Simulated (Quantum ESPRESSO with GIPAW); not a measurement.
# Working through the 1H shielding tensor of BaH4Br2O2

A GIPAW calculation (PBEsol, plane-wave PAW, Quantum ESPRESSO with GIPAW in a patched development version; no macroscopic shape term) gives this shielding tensor, in ppm and Cartesian axes, for one H site of BaH4Br2O2 (atom 11; bound to O; site symmetry 1):

```
     15.919        4.894        7.039
      6.460       14.997        9.324
      7.692        8.716       15.666
```

The cell is the C2/c form of a database entry, atoms relaxed, static and at 0 K, with no spin-orbit coupling beside its heavy atoms.

Reference lines, from the same functional and files: 1H: δ = (29.71 − σ) / 1.204, zero at TMS, fitted to 11 measured values, from Ca(BH4)2, Ca(OH)2, CsH2PO4, LiBH4, LiH, MgH2, NaH, NaOH and NH4H2PO4, with a scatter of 0.61 ppm r.m.s., with σ taken with the shape term of a sphere (9.3 ppm here). Kinds of site that fitted badly were split off after the misses were seen, so the scatter is that of the points kept.

**Task.** Find the isotropic shielding, the principal values, span and skew, and the reduced anisotropy and asymmetry, and turn them into shifts.

1. The isotropic value is a third of the trace: (15.919 + 14.997 + 15.666) / 3 = 15.53 ppm.

2. Line positions depend to first order on the symmetric part alone, (σ + σᵀ)/2. The antisymmetric part, at most 0.78 ppm here, drops out. Less the isotropic value, the symmetric part is

```
      0.392        5.677        7.366
      5.677       -0.530        9.020
      7.366        9.020        0.139
```

3. For this traceless matrix D, let p = tr(D²)/6 = 56.02 and q = det(D)/2 = 373.4. With φ = arccos(q / p^(3/2)) / 3 = 9.02°, the eigenvalues are 2√p cos(φ + 120°·m): 14.78, -5.36 and -9.43. So σ11 = 6.10, σ22 = 10.17 and σ33 = 30.31 ppm.

4. Span Ω = σ33 − σ11 = 24.21 ppm. Skew κ = 3(σ_iso − σ22)/Ω = 0.66.

5. In the Haeberlen order, zz is the value farthest from σ_iso (30.31), yy the nearest (10.17). The reduced anisotropy is σ_zz − σ_iso = 14.78 ppm and η = (σ_yy − σ_xx)/(σ_zz − σ_iso) = 0.28.

6. On the shift scale δ = (29.71 − σ − 9.35) / 1.204: δ_iso = 4.02 ppm, δ11 = 11.85, δ22 = 8.47, δ33 = -8.26 ppm. From the shielding alone, a static powder pattern of a rigid site has its edges at δ11 and δ33 and its peak at δ22; dipolar couplings among these abundant spins would blur it. The line's scatter, 0.61 ppm, is the least error to expect on δ_iso. The slope was fitted to isotropic values, so its use on principal values is an assumption. The sphere's term is a rough estimate taken as isotropic; its anisotropy can move the principal values by a few ppm, most in hexagonal and trigonal cells, where this build's susceptibility is unreliable.

Wall times in the study that this comes from, which may hold more runs than are used here (PBEsol, BaH4Br2O2, 18 atoms, k-mesh 3×3×3, cutoff 65 Ry), all on 4 MPI ranks of Arm Neoverse V1, shared host:

| program | run | wall time |
| --- | --- | --- |
| Quantum ESPRESSO's pw.x | SCF | 3.3 min |
| Quantum ESPRESSO's gipaw.x | NMR shieldings | 39 min |

Each time is that of one step. Some steps read the files of earlier runs, which need not all be listed here.

[Banner, clock, file and message-heading lines were taken out of the pw.x and gipaw.x logs.]

[Logs are printed without paths, hosts, clocks, repeated set-up lines and the standing remarks that a program may print on its own settings, such as how far it seeks lower states.]

[Hosts, paths, dates, database ids (printed as entryN), source tags and the programs' standing remarks are cut or masked in the printed files.]

[This study's Quantum ESPRESSO runs used a patched development version (8.0dev).]
